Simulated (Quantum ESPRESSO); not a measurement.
# Core-hole calculation of the F K edge in TlF (Fmmm), part 3 of 5

What does one-electron theory with a core hole give for the F K edge of TlF (Fmmm)?

Quantum ESPRESSO 7.5; X-ray absorption near-edge structure, plane-wave PAW PBE, one-electron final states by a Lanczos continued fraction.

So far. Step 2 (The field without a hole): The mesh shows a gap of 1.94 eV, so the hole is first treated in a charged cell, without the excited electron. Step 3 (Spectrum without a core hole, F atom 2): Main maxima below 24 eV (height): 1.6 eV (1.62), 2.8 eV (1.63), 4.7 eV (1.70), 13.7 eV (1.25), 16.4 eV (1.79) and 22.3 eV (1.12). A K edge sees empty p states on the absorber.

The database entry behind the starting cell is an old determination (1935), so it need not match the best structure at ambient conditions.

### 8. Spectrum with FCH, F atom 2

The Lanczos recursion gives the spectrum without computing empty bands; each polarisation needs a run of its own on the full k mesh. xe0 is set between filled and empty states, and states below it are cut. The file of filecore holds the core orbital, taken from the hole-free data set.

File xspectra.in:

```
&input_xspectra
   calculation='xanes_dipole', edge='K'
   prefix='x', outdir='tmp', xiabs=2, xe0=6.6715
   xonly_plot=.false., x_save_file='xanes.sav'
   xniter=3000, xcheck_conv=20, xerror=0.005
   xcoordcrys=.false., xepsilon(1)=1, xepsilon(2)=0, xepsilon(3)=0
/
&plot
   xnepoint=413, xemin=-10, xemax=45, terminator=.true., cut_occ_states=.true.
   xgamma=0.4
/
&pseudos
   filecore='../F.wfc'
/
&cut_occ
   cut_desmooth=0.1, cut_stepl=0.05, cut_stepu=0.05, cut_ierror=1e-5
/
5 5 5 0 0 0
```

xspectra_1.in, as its differences from xspectra.in of step 8:

```diff
@@ -5,3 +5,3 @@
    xniter=3000, xcheck_conv=20, xerror=0.005
-   xcoordcrys=.false., xepsilon(1)=1, xepsilon(2)=0, xepsilon(3)=0
+   xcoordcrys=.false., xepsilon(1)=0, xepsilon(2)=1, xepsilon(3)=0
 /
```

xspectra_2.in, as its differences from xspectra_1.in of step 8:

```diff
@@ -5,3 +5,3 @@
    xniter=3000, xcheck_conv=20, xerror=0.005
-   xcoordcrys=.false., xepsilon(1)=0, xepsilon(2)=1, xepsilon(3)=0
+   xcoordcrys=.false., xepsilon(1)=0, xepsilon(2)=0, xepsilon(3)=1
 /
```

Launch:

```console
$ OMP_NUM_THREADS=1 mpirun --oversubscribe --bind-to none -np 4 xspectra.x -nk 4 -in xspectra.in > xspectra.out
```

Log:

```text
     [... banner and references ...]
Reading input_file

     calculation: xanes_dipole

     xepsilon  [cartesian coordinates]:   1.000000   0.000000   0.000000

     xonly_plot: FALSE
        => complete calculation: Lanczos + spectrum plot

     filecore (core-wavefunction file): ../F.wfc

     main plot parameters:
        cut_occ_states: TRUE
        gamma_mode:  constant
        -> using xgamma [eV]:  0.40
        xemin [eV]: -10.00
        xemax [eV]:  45.00
        xnepoint:  413
        xe0 [eV]:   6.671500 (energy zero read in input file)

     WARNING: variable ef_r is obsolete

                      Reading SCF save directory: x.save

     tmp/x.save/

     Exchange-correlation= PBE
                           (   1   4   3   4   0   0   0)

     G-vector sticks info

                           Getting the Fermi energy

     From SCF save directory:
        ehomo [eV]:    5.7873 (highest occupied level)
        elumo [eV]:    7.5556 (lowest occupied level)
        ef    [eV]:    5.7873

     -> ef (in eV) will be written in x_save_file

                           Energy zero of the spectrum

     -> ef will NOT be used as energy zero of the spectrum
       (because xe0 read in input file)

     G-vector sticks info

     bravais-lattice index     =            0
     lattice parameter (alat)  =      10.3840  a.u.
     unit-cell volume          =    1167.8784 (a.u.)^3
     number of atoms/cell      =            8
     number of atomic types    =            3
     number of electrons       =        80.00
     number of Kohn-Sham states=           44
     kinetic-energy cutoff     =      57.0000  Ry
     charge density cutoff     =     360.0000  Ry
     Exchange-correlation= PBE
                           (   1   4   3   4   0   0   0)

     celldm(1)=  10.384045  celldm(2)=   0.000000  celldm(3)=   0.000000
     celldm(4)=   0.000000  celldm(5)=   0.000000  celldm(6)=   0.000000

     crystal axes: (cart. coord. in units of alat)
               a(1) = (   0.000000  -1.000000   0.000000 )
               a(2) = (   0.000000   0.000000   1.106460 )
               a(3) = (  -0.942675   0.500000  -0.553230 )

     reciprocal axes: (cart. coord. in units 2 pi/alat)
               b(1) = ( -0.530405 -1.000000  0.000000 )
               b(2) = ( -0.530405  0.000000  0.903783 )
               b(3) = ( -1.060811  0.000000  0.000000 )

     PseudoPot. #1 for Tl:     Pseudo is Projector augmented-wave + core cor, Zval = 13.0

     ../pp/F.pbe-n-kjpaw-1sch.UPF
     Pseudo is Projector augmented-wave + core cor, Zval =  8.0
     Shape of augmentation charge: PSQ
     Using radial grid of 1105 points,  4 beta functions with:
                l(1) =   0
                l(2) =   0
                l(3) =   1
                l(4) =   1
     Q(r) pseudized with 0 coefficients

     ../pp/F.pbe-n-kjpaw.UPF
     Pseudo is Projector augmented-wave + core cor, Zval =  7.0
     Shape of augmentation charge: PSQ
     Using radial grid of 1105 points,  4 beta functions with:
                l(1) =   0
                l(2) =   0
                l(3) =   1
                l(4) =   1
     Q(r) pseudized with 0 coefficients

     atomic species   valence    mass     pseudopotential
     Tl               13.00     1.00000     Tl( 1.00)
     F0                8.00     1.00000     F ( 1.00)
     F                 7.00     1.00000     F ( 1.00)

      8 Sym. Ops., with inversion, found

   Cartesian axes

     site n.     atom                  positions (alat units)
         1        Tl     tau(   1) = (   0.0000000   0.0000000   0.0000000  )
         2        Tl     tau(   2) = (  -0.4713376  -0.5000000   0.0000000  )
         3        Tl     tau(   3) = (   0.0000000  -0.5000000   0.5532302  )
         4        Tl     tau(   4) = (  -0.4713376   0.0000000   0.5532302  )
         5        F0     tau(   5) = (  -0.4713376   0.0000000   0.0000000  )
         6        F      tau(   6) = (   0.0000000   0.0000000   0.5532302  )
         7        F      tau(   7) = (  -0.4713376  -0.5000000   0.5532302  )
         8        F      tau(   8) = (   0.0000000  -0.5000000   0.0000000  )

     number of k points=   125

     Number of k-points >= 100: set verbosity='high' to print them.

     Dense  grid:   134675 G-vectors     FFT dimensions: (  64,  72,  75)

     Smooth grid:    67777 G-vectors     FFT dimensions: (  50,  60,  60)

     The potential is recalculated from file :
     tmp/x.save/charge-density

     Starting wfcs are   52 atomic wfcs
     Checking if some PAW data can be deallocated...

               Reading core wavefunction file for the absorbing atom

     ../F.wfc successfully read

                              Attributing the PAW radii
                     for the absorbing atom [units: Bohr radius]

        PAW proj 1: r_paw(l= 0)= 1.95  (1.5*r_cut)
        PAW proj 2: r_paw(l= 0)= 1.95  (1.5*r_cut)
        PAW proj 3: r_paw(l= 1)= 2.10  (1.5*r_cut)
        PAW proj 4: r_paw(l= 1)= 2.10  (1.5*r_cut)

        NB: The calculation will not necessary use all these r_paw values.
            - For a edge in the electric-dipole approximation,
              only the r_paw(l=1) values are used.
            - For a K edge in the electric-quadrupole approximation,
              only the r_paw(l=2) values are used.

            - For a L2 or L3 edge in the electric-quadrupole approximation,

              all projectors (s, p and d) are used.

                          Starting XANES calculation
                     in the electric dipole approximation

     Method of calculation based on the Lanczos recursion algorithm
        - STEP 1: Construction of a kpoint-dependent Lanczos basis,
          in which the Hamiltonian is tridiagonal (each 'iter'
          corresponds to the calculation of one more Lanczos vector)
        - STEP 2: Calculation of the cross-section as a continued fraction
          averaged over the k-points.

     ... Begin STEP 1 ...

        Radial transition matrix element(s) used in the calculation of the
        initial vector of the Lanczos basis (|tilde{phi}_abs> normalized)
        | For PAW proj. (l=1) #1: radial matrix element =   0.145259052
        | For PAW proj. (l=1) #2: radial matrix element =   0.191705787

NB: the    32 k-point are not all listed below because npool=  4
        |-------------------------------------------------------------
        ! k-point #     1:  (-0.0000,  0.0000,  0.0000),  0.0160,   1
        |-------------------------------------------------------------
 okvan= T
        |   Norm of the initial Lanczos vector: 0.81871172E-01
        |   Estimated error at iter     20:   1.00305859
        |   Estimated error at iter     40:   0.29073451
        |   Estimated error at iter     60:   0.13233788
        |   Estimated error at iter     80:   0.15424968
        |   Estimated error at iter    100:   0.03209743
[...]
!   => CONVERGED at iter    160 with error=  0.00463993
        |-------------------------------------------------------------
        ! k-point #     2:  (-0.2122,  0.0000,  0.0000),  0.0160,   1
        |-------------------------------------------------------------
 okvan= T
        |   Norm of the initial Lanczos vector: 0.81869753E-01
[...]
!   => CONVERGED at iter    320 with error=  0.00463684
        |-------------------------------------------------------------
     [... 29 further k-points ...]
        ! k-point #    32:  (-0.4243, -0.2000,  0.1808),  0.0160,   1
        |-------------------------------------------------------------
 okvan= T
        |   Norm of the initial Lanczos vector: 0.81886337E-01
[...]
|   Estimated error at iter    440:   0.01180825
        |   Estimated error at iter    460:   0.00569927
        |   Estimated error at iter    480:   0.00657565
        !   => CONVERGED at iter    500 with error=  0.00464287

     Results of STEP 1 successfully written in x_save_file
     x_save_file name:
     ->  xanes.sav
     x_save_file version:  2

     ... End STEP 1 ...

     ... Begin STEP 2 ...

     The spectrum is calculated using the following parameters:
        xe0 [eV]:    6.6715
        the occupied states are elimintate from the spectrum
        xemin [eV]: -10.00
        xemax [eV]:  45.00
        xnepoint:  413
        constant broadening parameter [eV]:    0.400
        Core level energy [eV]:  -696.7
         (from electron binding energy of neutral atoms in X-ray data booklet)

     Cross-section successfully written in xanes.dat

     ... End STEP 2 ...

                                END JOB XSpectra
```

It took 5.6 min on 4 MPI ranks of Arm Neoverse V1, shared host; peak memory 0.21 GiB.

The F K spectrum, F atom 2, full core hole (charged cell) (energy from the lowest empty level; intensity scaled to a mean of 1 over the first 20 eV; the points at xe0, where the cut of filled states can leave a spike, are interpolated; polarised curves are means over the symmetry-equivalent atoms):

| E (eV) | isotropic | ε ∥ x | ε ∥ y | ε ∥ z |
| --- | --- | --- | --- | --- |
| -2.0 | 0.05 | 0.04 | 0.06 | 0.05 |
| -1.4 | 0.06 | 0.05 | 0.07 | 0.07 |
| -0.8 | 0.09 | 0.07 | 0.11 | 0.11 |
| -0.2 | 0.15 | 0.09 | 0.18 | 0.19 |
| 0.4 | 0.33 | 0.17 | 0.37 | 0.44 |
| 1.0 | 0.81 | 0.31 | 0.88 | 1.23 |
| 1.6 | 1.24 | 0.57 | 1.46 | 1.68 |
| 2.2 | 1.39 | 0.91 | 2.32 | 0.94 |
| 2.8 | 1.08 | 1.24 | 1.23 | 0.78 |
| 3.4 | 1.05 | 1.38 | 1.02 | 0.74 |
| 4.0 | 1.07 | 1.61 | 0.90 | 0.71 |
| 4.6 | 1.12 | 1.78 | 0.97 | 0.62 |
| 5.2 | 0.94 | 1.55 | 0.78 | 0.48 |
| 5.8 | 0.67 | 1.14 | 0.54 | 0.34 |
| 6.4 | 0.49 | 0.82 | 0.41 | 0.22 |
| 7.0 | 0.35 | 0.62 | 0.26 | 0.17 |
| 7.6 | 0.27 | 0.44 | 0.21 | 0.16 |
| 8.2 | 0.25 | 0.35 | 0.17 | 0.22 |
| 8.8 | 0.27 | 0.26 | 0.17 | 0.38 |
| 9.4 | 0.47 | 0.23 | 0.25 | 0.93 |
| 10.0 | 0.63 | 0.27 | 0.36 | 1.25 |
| 10.6 | 0.66 | 0.29 | 0.48 | 1.21 |
| 11.2 | 0.97 | 0.29 | 0.76 | 1.85 |
| 11.8 | 1.17 | 0.41 | 1.05 | 2.05 |
| 12.4 | 1.30 | 0.60 | 1.50 | 1.80 |
| 13.0 | 1.26 | 0.68 | 1.58 | 1.51 |
| 13.6 | 1.49 | 0.92 | 1.87 | 1.68 |
| 14.2 | 1.50 | 1.16 | 1.72 | 1.63 |
| 14.8 | 1.73 | 1.26 | 1.97 | 1.98 |
| 15.4 | 2.00 | 1.82 | 2.07 | 2.11 |
| 16.0 | 1.97 | 2.66 | 1.53 | 1.70 |
| 16.6 | 1.75 | 2.45 | 1.25 | 1.54 |
| 17.2 | 1.35 | 1.78 | 1.11 | 1.16 |
| 17.8 | 1.21 | 1.09 | 1.75 | 0.79 |
| 18.4 | 0.94 | 0.83 | 1.34 | 0.66 |
| 19.0 | 0.76 | 0.69 | 0.99 | 0.59 |
| 19.6 | 0.69 | 0.67 | 0.94 | 0.47 |
| 20.2 | 0.83 | 0.99 | 0.99 | 0.51 |
| 20.8 | 1.06 | 1.41 | 1.06 | 0.71 |
| 21.4 | 1.21 | 1.44 | 1.29 | 0.89 |
| 22.0 | 1.30 | 1.61 | 1.41 | 0.86 |
| 22.6 | 1.36 | 1.75 | 1.36 | 0.97 |
| 23.2 | 1.17 | 1.38 | 1.14 | 0.99 |
| 23.8 | 0.94 | 1.06 | 0.96 | 0.80 |
| 24.4 | 0.91 | 1.12 | 0.92 | 0.69 |
| 25.0 | 0.90 | 1.08 | 0.97 | 0.63 |
| 25.6 | 0.83 | 0.99 | 0.86 | 0.63 |
| 26.2 | 0.86 | 1.01 | 0.82 | 0.75 |
| 26.8 | 0.85 | 1.04 | 0.72 | 0.78 |
| 27.4 | 0.93 | 1.17 | 0.71 | 0.92 |
| 28.0 | 1.02 | 1.07 | 0.68 | 1.29 |
| 28.6 | 1.00 | 0.86 | 0.78 | 1.36 |
| 29.2 | 0.95 | 0.85 | 0.84 | 1.17 |
| 29.8 | 0.85 | 0.74 | 0.71 | 1.10 |
| 30.4 | 0.84 | 0.68 | 0.62 | 1.23 |
| 31.0 | 0.84 | 0.72 | 0.63 | 1.18 |
| 31.6 | 0.96 | 0.75 | 0.70 | 1.43 |

Main maxima below 24 eV (height): 2.1 eV (1.41), 4.3 eV (1.16), 12.5 eV (1.31), 13.9 eV (1.54), 15.4 eV (2.00) and 22.5 eV (1.37). 

The hole costs E(hole) − E(ground) = 684.15 eV, and the lowest empty level of the hole cell lies at 7.56 eV, which puts the zero at 691.70 eV. One term is added: -9.97 eV, since the hole is spin-paired here and a spin-polarised one costs that much less in the free atom (computed apart). The photon energy is then 681.73 eV. The functional and the charged cell's background leave an error of a few eV in such absolute values.

### 9. Another broadening

The final state's lifetime shortens with energy, so measured features broaden above the edge; the saved Lanczos coefficients are redrawn with a width that grows.

File xspectra_plot.in:

```
&input_xspectra
   calculation='xanes_dipole', edge='K'
   prefix='x', outdir='tmp', xiabs=2, xe0=6.6715
   xonly_plot=.true., x_save_file='xanes.sav'
   xniter=3000, xcheck_conv=20, xerror=0.005
   xcoordcrys=.false., xepsilon(1)=1, xepsilon(2)=0, xepsilon(3)=0
/
&plot
   xnepoint=413, xemin=-10, xemax=45, terminator=.true., cut_occ_states=.true.
   gamma_mode='variable', gamma_energy(1)=4, gamma_energy(2)=25, gamma_value(1)=0.3, gamma_value(2)=2.5
/
&pseudos
   filecore='../F.wfc'
/
&cut_occ
   cut_desmooth=0.1, cut_stepl=0.05, cut_stepu=0.05, cut_ierror=1e-5
/
5 5 5 0 0 0
```

Launch:

```console
$ OMP_NUM_THREADS=1 xspectra.x -in xspectra_plot.in > xspectra_plot.out
```

Log:

```text
     [... banner and references ...]
Reading input_file
     -------------------------------------------------------------------------

     calculation: xanes_dipole

     xonly_plot: TRUE
        => only the spectrum plot

     main plot parameters:
        cut_occ_states: TRUE
        gamma_mode:  variable
        -> first, constant up to point ( 4.00, 0.30) [eV]
        -> then, linear up to point (25.00, 2.50) [eV]
        -> finally, constant up to xemax
        xemin [eV]: -10.00
        xemax [eV]:  45.00
        xnepoint:  413
[...]
xemin [eV]: -10.00
        xemax [eV]:  45.00
        xnepoint:  413
        energy-dependent broadening parameter:
         -> first, constant up to point ( 4.00, 0.30) [eV]
         -> then, linear up to point (25.00, 2.50) [eV]
         -> finally, constant up to xemax
        Core level energy [eV]:  -696.7
         (from electron binding energy of neutral atoms in X-ray data booklet)

     Cross-section successfully written in xanes.dat

     -------------------------------------------------------------------------
                                END JOB XSpectra
     -------------------------------------------------------------------------
[key lines of the parts left out:]
Fermi level [eV]:   5.7873
```

Wall time 5.5 s (1 MPI rank); peak memory 0.05 GiB.

With a Lorentzian half width 0.3 eV up to 4 eV, rising linearly to 2.5 eV at 25 eV (counted from xe0, 0.9 eV below the zero used here), the maxima are 2.1 eV (1.56), 4.3 eV (1.18), 15.4 eV (1.52) and 22.0 eV (1.07).

### 10. Another broadening

The saved Lanczos coefficients are redrawn with another constant width, to see how the features depend on it.

xspectra_plot.in: that of step 9 with these lines changed.

```diff
@@ -9,3 +9,3 @@
    xnepoint=413, xemin=-10, xemax=45, terminator=.true., cut_occ_states=.true.
-   gamma_mode='variable', gamma_energy(1)=4, gamma_energy(2)=25, gamma_value(1)=0.3, gamma_value(2)=2.5
+   xgamma=0.15
 /
```

Log:

```text
     [... banner and references ...]
Reading input_file
     -------------------------------------------------------------------------

     calculation: xanes_dipole

     xonly_plot: TRUE
        => only the spectrum plot

     main plot parameters:
        cut_occ_states: TRUE
        gamma_mode:  constant
        -> using xgamma [eV]:  0.15
        xemin [eV]: -10.00
        xemax [eV]:  45.00
        xnepoint:  413
        xe0 [eV]:   6.671500 (energy zero read in input file)

     WARNING: variable ef_r is obsolete

[...]
Using the following parameters:
        xe0 [eV]:    6.6715
        the occupied states are elimintate from the spectrum
        xemin [eV]: -10.00
        xemax [eV]:  45.00
        xnepoint:  413
        constant broadening parameter [eV]:    0.150
        Core level energy [eV]:  -696.7
         (from electron binding energy of neutral atoms in X-ray data booklet)

     Cross-section successfully written in xanes.dat

     -------------------------------------------------------------------------
                                END JOB XSpectra
     -------------------------------------------------------------------------
[key lines of the parts left out:]
Fermi level [eV]:   5.7873
```

It took 5.5 s on 1 MPI rank; peak memory 0.05 GiB.

With a Lorentzian half width 0.15 eV, the maxima are 1.3 eV (1.41), 1.9 eV (1.79), 13.8 eV (1.71), 14.9 eV (2.04), 15.4 eV (2.28), 16.2 eV (2.14) and 22.8 eV (1.51).

### 11. Spectrum with FCH, other settings, F atom 2

A test of how far the spectrum depends on this setting.

Changed against the first core-hole run: Lanczos tolerance from 0.005 to 0.1.

xspectra.in: that of step 8 with these lines changed.

```diff
@@ -4,3 +4,3 @@
    xonly_plot=.false., x_save_file='xanes.sav'
-   xniter=3000, xcheck_conv=20, xerror=0.005
+   xniter=3000, xcheck_conv=20, xerror=0.1
    xcoordcrys=.false., xepsilon(1)=1, xepsilon(2)=0, xepsilon(3)=0
```

Launch:

```console
$ OMP_NUM_THREADS=1 mpirun --oversubscribe --bind-to none -np 4 xspectra.x -nk 4 -in xspectra.in > xspectra.out
```

Log:

```text
     [... banner and references ...]
Reading input_file

     calculation: xanes_dipole

     xepsilon  [cartesian coordinates]:   1.000000   0.000000   0.000000

     xonly_plot: FALSE
        => complete calculation: Lanczos + spectrum plot

     filecore (core-wavefunction file): ../F.wfc

     main plot parameters:
        cut_occ_states: TRUE
        gamma_mode:  constant
        -> using xgamma [eV]:  0.40
        xemin [eV]: -10.00
        xemax [eV]:  45.00
        xnepoint:  413
        xe0 [eV]:   6.671500 (energy zero read in input file)

[...]
Results of STEP 1 successfully written in x_save_file
     x_save_file name:
     ->  xanes.sav
     x_save_file version:  2

     ... End STEP 1 ...

     ... Begin STEP 2 ...

     The spectrum is calculated using the following parameters:
        xe0 [eV]:    6.6715
        the occupied states are elimintate from the spectrum
        xemin [eV]: -10.00
        xemax [eV]:  45.00
        xnepoint:  413
        constant broadening parameter [eV]:    0.400
        Core level energy [eV]:  -696.7
         (from electron binding energy of neutral atoms in X-ray data booklet)

     Cross-section successfully written in xanes.dat

     ... End STEP 2 ...

                                END JOB XSpectra
```

Run time: 82 s. Hardware: 4 MPI ranks; peak memory 0.21 GiB; 5.4 min of CPU time.

These settings depart from the first run's and aren't meant as converged.

The scaled spectrum changes by 10 % r.m.s. The highest intensity below 16 eV goes from 15.4 eV (2.00) to 15.4 eV (2.09).

```csv
E (eV),first run,this run
-2.0,0.05,0.06
-0.5,0.12,0.21
1.0,0.81,0.64
2.5,1.23,1.35
4.0,1.07,1.16
5.5,0.81,0.68
7.0,0.35,0.36
8.5,0.25,0.34
10.0,0.63,0.57
11.5,1.11,1.07
13.0,1.26,1.23
14.5,1.53,1.74
16.0,1.97,1.91
17.5,1.23,1.22
19.0,0.76,0.88
20.5,0.94,0.92
22.0,1.30,1.13
23.5,1.05,1.17
25.0,0.90,0.96
26.5,0.84,0.85
28.0,1.02,0.83
29.5,0.90,0.93
31.0,0.84,1.01
```

(Part 3 of 5 ends here.)

[Banner, clock and machine lines of the logs are left out without a mark of their own.]

[Logs are printed without paths, hosts, clocks, repeated set-up lines and the standing remarks that a program may print on its own settings, such as how far it seeks lower states.]

[Hosts, paths, dates, database ids (printed as entryN), source tags and the programs' standing remarks are cut or masked in the printed files.]

[Lists of maxima count a maximum above −3 eV only where it reaches 4 % of the highest in the window and stands out from its surroundings by 2 % of it (1.5 % where it reaches 55 %); shoulders and weaker maxima are passed over, and of the rest the first, up to two pre-edge ones and the few strongest are named.]
